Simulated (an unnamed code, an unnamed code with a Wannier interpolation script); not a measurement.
# AlHO2 (Pmn2_1): what limits a Wannier interpolation of GW

Aim: vary the Wannier model and the GW settings for AlHO2 (Pmn2_1) and see what the interpolated bands lose.

Method: maximally localised Wannier functions, LDA, plane waves, PAW, in the unnamed code.

Report form: the programs' logs are mostly left out.

## 1. The starting structure

It takes space group Pmn2_1 (No. 31, orthorhombic). The conventional cell has a = 2.832 Å, b = 4.224 Å, c = 4.712 Å, α = 90.00°, β = 90.00°, γ = 90.00°. Nearest to Al lie 6 O at 1.86 to 2.03 Å. Nearest to H lie 1 O at 1.05 Å. Nearest to O lie 1 H at 1.50 Å and 3 Al at 1.86 to 1.88 Å. O has 1 H at 1.05 Å and 3 Al at 1.96 to 2.03 Å nearest. Farther neighbours and most contacts between anions are not listed.

The cell and positions come from the Crystallography Open Database and are kept as given unless a step says otherwise. The default PAW set here is soft_2. Its files were made with PBE.

## 2. Wannier model on 12×8×8

The input, input.yaml:

```yaml
crystal:
  lattice:
    - [2.83203, 0.0, 0.0]
    - [0.0, 4.22417, 0.0]
    - [0.0, 0.0, 4.71247]
  atoms:
    - { symbol: Al, position: [0.0, 0.7251, 0.0] }
    - { symbol: Al, position: [0.5, 0.2749, 0.5] }
    - { symbol: H, position: [0.0, 0.8002, 0.4834] }
    - { symbol: H, position: [0.5, 0.1998, 0.9834] }
    - { symbol: O, position: [0.0, 0.5013, 0.656] }
    - { symbol: O, position: [0.5, 0.4987, 0.156] }
    - { symbol: O, position: [0.0, 0.0008, 0.353] }
    - { symbol: O, position: [0.5, 0.9992, 0.853] }
kpoints:
  mp_grid: { grid: [6, 4, 4] }
hamiltonian:
  xc: lda
scf:
  occupations: { method: fixed }
  n_extra_bands: 30
output:
  wannier:
    kmesh: [12, 8, 8]
    projections:
      - { species: Al, l: s, shell: 3 }
      - { species: Al, l: p, shell: 3 }
      - { species: H, l: s, shell: 1 }
      - { species: O, l: p, shell: 2 }
    minimise: true
    write_hr: true
    seedname: w
    conv_tol: 1.0e-07
    max_iter: 4000
    disentanglement:
      window: [-1.53, 24.72]
      frozen_window: [-1.53, 15.42]
      conv_tol: 1.0e-08
```

Command:

```console
$ dft run input.yaml --threads 4 --pin off --max-ram 18432MiB --backend cpu --events-out ev --progress --plain --runs-dir out
```

It took 15 s on 4 threads of Arm Neoverse V1, shared host; peak memory 0.98 GiB.

The run ended with an error after its SCF cycle had converged; no result of it is taken.

The program's message: “Error: <dir> a combination of the trial orbitals is all but absent from every band inside the outer window at ik = 0: its weight there is 4.9e-15 of the largest combination's or less, which the comput …”

## 3. Wannier model on 12×8×8

Localised functions give a small Hamiltonian that interpolates between mesh points at no cost.

Edit input.yaml of step 2 so:

```diff
@@ -35,4 +35,4 @@
     disentanglement:
-      window: [-1.53, 24.72]
-      frozen_window: [-1.53, 15.42]
+      window: [-1.53, 28.91]
+      frozen_window: [-1.53, 16.42]
       conv_tol: 1.0e-08
```

Wall time 48 s (4 threads); peak memory 0.98 GiB.

Numbers from this step:

- gauge-invariant spread: 22.57 Å²
- diagonal spread: 0.09989 Å²
- off-diagonal spread: 2.454 Å²
- total spread: 25.13 Å²
- least projectability: 0.1670
- localisation steps: 25
- disentanglement steps: 3498
- r.m.s. interpolation error: 0.001037 eV
- r.m.s. error near the gap: 0.001495 eV

Near the gap the model misses directly solved bands by 1.5 meV r.m.s. and by 21 meV at most in the window tested. This tests the starting bands, not the corrections carried with them.

Frozen up to 9.97 eV; above it the model need not follow the bands. Electronic bands along the path, in eV, zero at the valence-band top:

```
    point  band 13  band 14  band 15  band 16  band 17  band 18  band 19  band 20
        Γ    -1.04    -0.58    -0.21     0.00     5.97     8.93     9.08    10.59
  halfway    -2.30    -1.81    -0.51    -0.47     8.02    10.52    11.42    12.51
        X    -2.29    -2.29    -1.19    -1.19    10.72    10.72    11.43    11.43
  halfway    -2.30    -2.30    -0.73    -0.73    10.65    10.65    11.57    11.57
        S    -1.68    -1.68    -0.61    -0.61    10.69    10.69    11.43    11.43
  halfway    -1.47    -1.38    -1.15    -0.18     9.62    10.05    10.43    10.73
        Y    -1.43    -0.98    -0.74    -0.07     8.21     8.63     8.92     9.03
  halfway    -1.30    -1.08    -0.64    -0.06     6.98     8.86     9.29     9.34
        Γ    -1.04    -0.58    -0.21     0.00     5.97     8.93     9.08    10.59
  halfway    -0.95    -0.78    -0.58    -0.41     6.89     9.26     9.92    10.46
        Z    -0.93    -0.93    -0.74    -0.74     8.56     8.56    11.35    11.35
  halfway    -1.51    -1.51    -0.77    -0.77     9.58     9.58    11.61    11.61
        U    -1.68    -1.68    -0.66    -0.66     9.74     9.74     9.96     9.96
  halfway    -1.50    -1.50    -0.68    -0.68     8.96     8.96    10.27    10.27
        R    -1.99    -1.99    -0.76    -0.76     9.40     9.40     9.91     9.91
  halfway    -1.87    -1.87    -0.79    -0.79     9.92     9.92    10.37    10.37
        T    -1.31    -1.31    -1.06    -1.06     9.35     9.35     9.63     9.63
  halfway    -0.94    -0.94    -0.79    -0.79     8.64     8.64    11.01    11.01
        Z    -0.93    -0.93    -0.74    -0.74     8.56     8.56    11.35    11.35
jump to X    -2.29    -2.29    -1.19    -1.19    10.72    10.72    11.43    11.43
  halfway    -1.80    -1.80    -1.01    -1.01    10.31    10.31    10.75    10.75
        U    -1.68    -1.68    -0.66    -0.66     9.74     9.74     9.96     9.96
jump to Y    -1.43    -0.98    -0.74    -0.07     8.21     8.63     8.92     9.03
  halfway    -1.38    -1.14    -0.91    -0.46     8.67     9.11     9.23     9.27
        T    -1.31    -1.31    -1.06    -1.06     9.35     9.35     9.63     9.63
jump to S    -1.68    -1.68    -0.61    -0.61    10.69    10.69    11.43    11.43
```

The same for Kohn-Sham, solved directly:

```
point  band 13  band 14  band 15  band 16  band 17  band 18  band 19  band 20
    Γ    -1.04    -0.58    -0.21     0.00     5.97     8.93     9.08    10.54
    X    -2.29    -2.29    -1.19    -1.19    10.57    10.57    10.94    10.94
    S    -1.68    -1.68    -0.61    -0.61    10.60    10.60    11.16    11.16
    Y    -1.43    -0.98    -0.74    -0.07     8.21     8.63     8.92     9.03
    Γ    -1.04    -0.58    -0.21     0.00     5.97     8.93     9.08    10.54
    Z    -0.93    -0.93    -0.74    -0.74     8.56     8.56    10.76    10.76
    U    -1.68    -1.68    -0.66    -0.66     9.74     9.74     9.96     9.96
    R    -1.99    -1.99    -0.76    -0.76     9.40     9.40     9.91     9.91
    T    -1.31    -1.31    -1.06    -1.06     9.35     9.35     9.63     9.63
    Z    -0.93    -0.93    -0.74    -0.74     8.56     8.56    10.76    10.76
    X    -2.29    -2.29    -1.19    -1.19    10.57    10.57    10.94    10.94
    U    -1.68    -1.68    -0.66    -0.66     9.74     9.74     9.96     9.96
    Y    -1.43    -0.98    -0.74    -0.07     8.21     8.63     8.92     9.03
    T    -1.31    -1.31    -1.06    -1.06     9.35     9.35     9.63     9.63
```

## 4. Wannier model on 6×4×4

Edit input.yaml of step 3 so:

```diff
@@ -23,3 +23,3 @@
   wannier:
-    kmesh: [12, 8, 8]
+    kmesh: [6, 4, 4]
     projections:
```

Wall time 6.4 s (4 threads); peak memory 0.4 GiB; 23 s of CPU time.

Numbers from this step:

```yaml
gauge_invariant_spread: 21.11 Å²
diagonal_spread: 0.08640 Å²
off_diagonal_spread: 2.422 Å²
total_spread: 23.61 Å²
least_projectability: 0.2133
localisation_steps: 34
disentanglement_steps: 1280
r_m_s_interpolation_error: 0.006999 eV
r_m_s_error_near_the_gap: 0.01002 eV
```

Near the gap the model misses directly solved bands by 10.0 meV r.m.s. and by 90 meV at most in the window tested. This tests the starting bands, not the corrections carried with them.

Frozen up to 9.97 eV; above it the model need not follow the bands. The electronic bands at the labelled points (eV, zero at the valence-band top; v1 is the highest filled band, c1 the lowest empty one):

```
    point     v4     v3     v2     v1     c1     c2     c3     c4
        Γ  -1.04  -0.58  -0.21   0.00   5.97   8.93   9.08  10.63
  halfway  -2.31  -1.82  -0.51  -0.47   8.05  10.51  11.33  12.50
        X  -2.29  -2.29  -1.19  -1.19  10.77  10.77  11.48  11.48
  halfway  -2.30  -2.30  -0.73  -0.73  10.66  10.66  11.60  11.60
        S  -1.68  -1.68  -0.61  -0.61  10.69  10.69  11.45  11.45
  halfway  -1.48  -1.38  -1.15  -0.18   9.62  10.06  10.45  10.73
        Y  -1.43  -0.98  -0.74  -0.07   8.21   8.63   8.92   9.03
  halfway  -1.30  -1.08  -0.64  -0.06   6.98   8.86   9.29   9.34
        Γ  -1.04  -0.58  -0.21   0.00   5.97   8.93   9.08  10.63
  halfway  -0.95  -0.78  -0.58  -0.41   6.89   9.26   9.92  10.47
        Z  -0.93  -0.93  -0.74  -0.74   8.56   8.56  11.30  11.30
  halfway  -1.51  -1.51  -0.77  -0.77   9.60   9.60  11.53  11.53
        U  -1.68  -1.68  -0.66  -0.66   9.74   9.74   9.96   9.96
  halfway  -1.50  -1.50  -0.68  -0.68   8.96   8.96  10.28  10.28
        R  -1.99  -1.99  -0.76  -0.76   9.40   9.40   9.91   9.91
  halfway  -1.87  -1.87  -0.79  -0.79   9.92   9.92  10.36  10.36
        T  -1.31  -1.31  -1.06  -1.06   9.35   9.35   9.63   9.63
  halfway  -0.94  -0.94  -0.79  -0.79   8.64   8.64  11.01  11.01
        Z  -0.93  -0.93  -0.74  -0.74   8.56   8.56  11.30  11.30
jump to X  -2.29  -2.29  -1.19  -1.19  10.77  10.77  11.48  11.48
  halfway  -1.80  -1.80  -1.01  -1.01  10.32  10.32  10.80  10.80
        U  -1.68  -1.68  -0.66  -0.66   9.74   9.74   9.96   9.96
jump to Y  -1.43  -0.98  -0.74  -0.07   8.21   8.63   8.92   9.03
  halfway  -1.38  -1.14  -0.91  -0.46   8.67   9.11   9.23   9.27
        T  -1.31  -1.31  -1.06  -1.06   9.35   9.35   9.63   9.63
jump to S  -1.68  -1.68  -0.61  -0.61  10.69  10.69  11.45  11.45
```

The same for Kohn-Sham, solved directly:

```
point     v4     v3     v2     v1     c1     c2     c3     c4
    Γ  -1.04  -0.58  -0.21   0.00   5.97   8.93   9.08  10.54
    X  -2.29  -2.29  -1.19  -1.19  10.57  10.57  10.94  10.94
    S  -1.68  -1.68  -0.61  -0.61  10.60  10.60  11.16  11.16
    Y  -1.43  -0.98  -0.74  -0.07   8.21   8.63   8.92   9.03
    Γ  -1.04  -0.58  -0.21   0.00   5.97   8.93   9.08  10.54
    Z  -0.93  -0.93  -0.74  -0.74   8.56   8.56  10.76  10.76
    U  -1.68  -1.68  -0.66  -0.66   9.74   9.74   9.96   9.96
    R  -1.99  -1.99  -0.76  -0.76   9.40   9.40   9.91   9.91
    T  -1.31  -1.31  -1.06  -1.06   9.35   9.35   9.63   9.63
    Z  -0.93  -0.93  -0.74  -0.74   8.56   8.56  10.76  10.76
    X  -2.29  -2.29  -1.19  -1.19  10.57  10.57  10.94  10.94
    U  -1.68  -1.68  -0.66  -0.66   9.74   9.74   9.96   9.96
    Y  -1.43  -0.98  -0.74  -0.07   8.21   8.63   8.92   9.03
    T  -1.31  -1.31  -1.06  -1.06   9.35   9.35   9.63   9.63
```

## 5. A faulty Wannier input

Edit input.yaml of step 4 so:

```diff
@@ -24,7 +24,3 @@
     kmesh: [6, 4, 4]
-    projections:
-      - { species: Al, l: s, shell: 3 }
-      - { species: Al, l: p, shell: 3 }
-      - { species: H, l: s, shell: 1 }
-      - { species: O, l: p, shell: 2 }
+    projections: [{ species: O, l: p, shell: 2 }]
     minimise: true
```

Run time: 4.7 s. Hardware: 4 threads; peak memory 0.4 GiB.

The run ended with an error after its SCF cycle had converged; no result of it is taken.

The program's message: “Error: <dir> frozen window holds 15 > num_wann = 12 bands at ik = 0 (ik counts from 0, the k-points of the .win, .mmn and .eig files from 1)”

The fault put into this input: trial orbitals that do not span the target bands.

## 6. G0W0: 6×4×4 mesh, 212 empty bands, screening to 140 eV

G0W0 replaces the xc potential by the self-energy, built once from these orbitals. Only a window of levels is corrected, while the sums run over the empty bands that the input names.

This step: G0W0 on LDA, plane waves, PAW.

input.yaml, the sections that differ from step 5:

```yaml
scf:
  occupations: { method: fixed }
gw:
  n_empty_bands: 212
  ecut_chi: 140.0
  qp_bands: [v12, c4]
  screening: { model: contour_deformation }
# crystal, kpoints, hamiltonian: as in step 5
# output: removed
```

It took 8.7 min on 4 threads; peak memory 0.93 GiB; 34 min of CPU time.

The G0W0 gap on the mesh is 8.666 eV.

## 7. G0W0: 3×2×2 mesh, 212 empty bands, screening to 140 eV

Edit input.yaml of step 6 so:

```diff
@@ -15,3 +15,3 @@
 kpoints:
-  mp_grid: { grid: [6, 4, 4] }
+  mp_grid: { grid: [3, 2, 2] }
 hamiltonian:
```

Wall time 18 s (4 threads); peak memory 0.81 GiB; 69 s of CPU time.

The G0W0 gap on the mesh is 8.663 eV.

## 8. G0W0: 6×4×4 mesh, 98 empty bands, screening to 84 eV, plasmon pole

Edit input.yaml of step 7 so:

```diff
@@ -15,3 +15,3 @@
 kpoints:
-  mp_grid: { grid: [3, 2, 2] }
+  mp_grid: { grid: [6, 4, 4] }
 hamiltonian:
@@ -21,5 +21,5 @@
 gw:
-  n_empty_bands: 212
-  ecut_chi: 140.0
+  n_empty_bands: 98
+  ecut_chi: 84
   qp_bands: [v12, c4]
-  screening: { model: contour_deformation }
+  screening: { model: godby_needs }
```

Elapsed: 2.4 min, on 4 threads; peak memory 0.52 GiB; 9.2 min of CPU time.

The G0W0 gap on the mesh is 8.393 eV.

## 9. Interpolated results

Times are wall times on 4 threads of Arm Neoverse V1, shared host, good to a factor of about two.

```
GW mesh  empty bands  cutoff (eV)            frequency  gap on mesh (eV)  gap over zone (eV)  direct gap (eV)  valence width (eV)  GW time
  6×4×4          212          140  contour deformation             8.666               8.666            8.666               8.465  8.7 min
  3×2×2          212          140  contour deformation             8.663               8.671            8.671               8.471     18 s
  6×4×4           98           84         plasmon pole             8.393               8.393            8.393               8.744  2.4 min
```

## 10. Outcome

| Property | Result |
| --- | --- |
| 6×4×4 mesh, 212 empty bands, screening to 140 eV | 8.67 eV |
| 3×2×2 mesh, 212 empty bands, screening to 140 eV | 8.67 eV |
| 6×4×4 mesh, 98 empty bands, screening to 84 eV, plasmon pole | 8.39 eV |

**Reading.** The largest change, −0.27 eV in the gap over the zone, comes with 6×4×4 mesh, 98 empty bands, screening to 84 eV, plasmon pole. The first run is a reference, not a converged one, and where a row moves several settings no single cause can be named. Rows on another GW mesh add that mesh's corrections to the bands of the one model. With 3×2×2 mesh, 212 empty bands, screening to 140 eV the gap over the zone moves by +0.005 eV and that on the mesh by −0.004 eV. With 6×4×4 mesh, 98 empty bands, screening to 84 eV, plasmon pole the gap over the zone moves by −0.27 eV and that on the mesh by −0.27 eV. Gaps over the zone and on the mesh differ where an edge lies off the mesh, or where a GW run starts from another density: the starting gap over the zone is 5.966 eV, on the GW meshes it is 5.966 eV and 5.958 eV. The 6×4×4 mesh is coarse for this cell (its supercell is 17 Å along the shortest edge). The RPA ε∞ on it, from the LDA start, is 2.98, 3.10 and 3.24; such meshes misread the long-range screening, most where the gap is narrow.

[Paths, hosts, dates, memory and timing lines, banners, echoed tables and standing remarks are left out of the program output.]

[Logs are printed without paths, hosts, clocks, repeated set-up lines and the standing remarks that a program may print on its own settings, such as how far it seeks lower states.]

[Runs of the session that timed out or met a known fault of the program may be left out.]

[Hosts, paths, dates, database ids (printed as entryN), source tags and the programs' standing remarks are cut or masked in the printed files.]
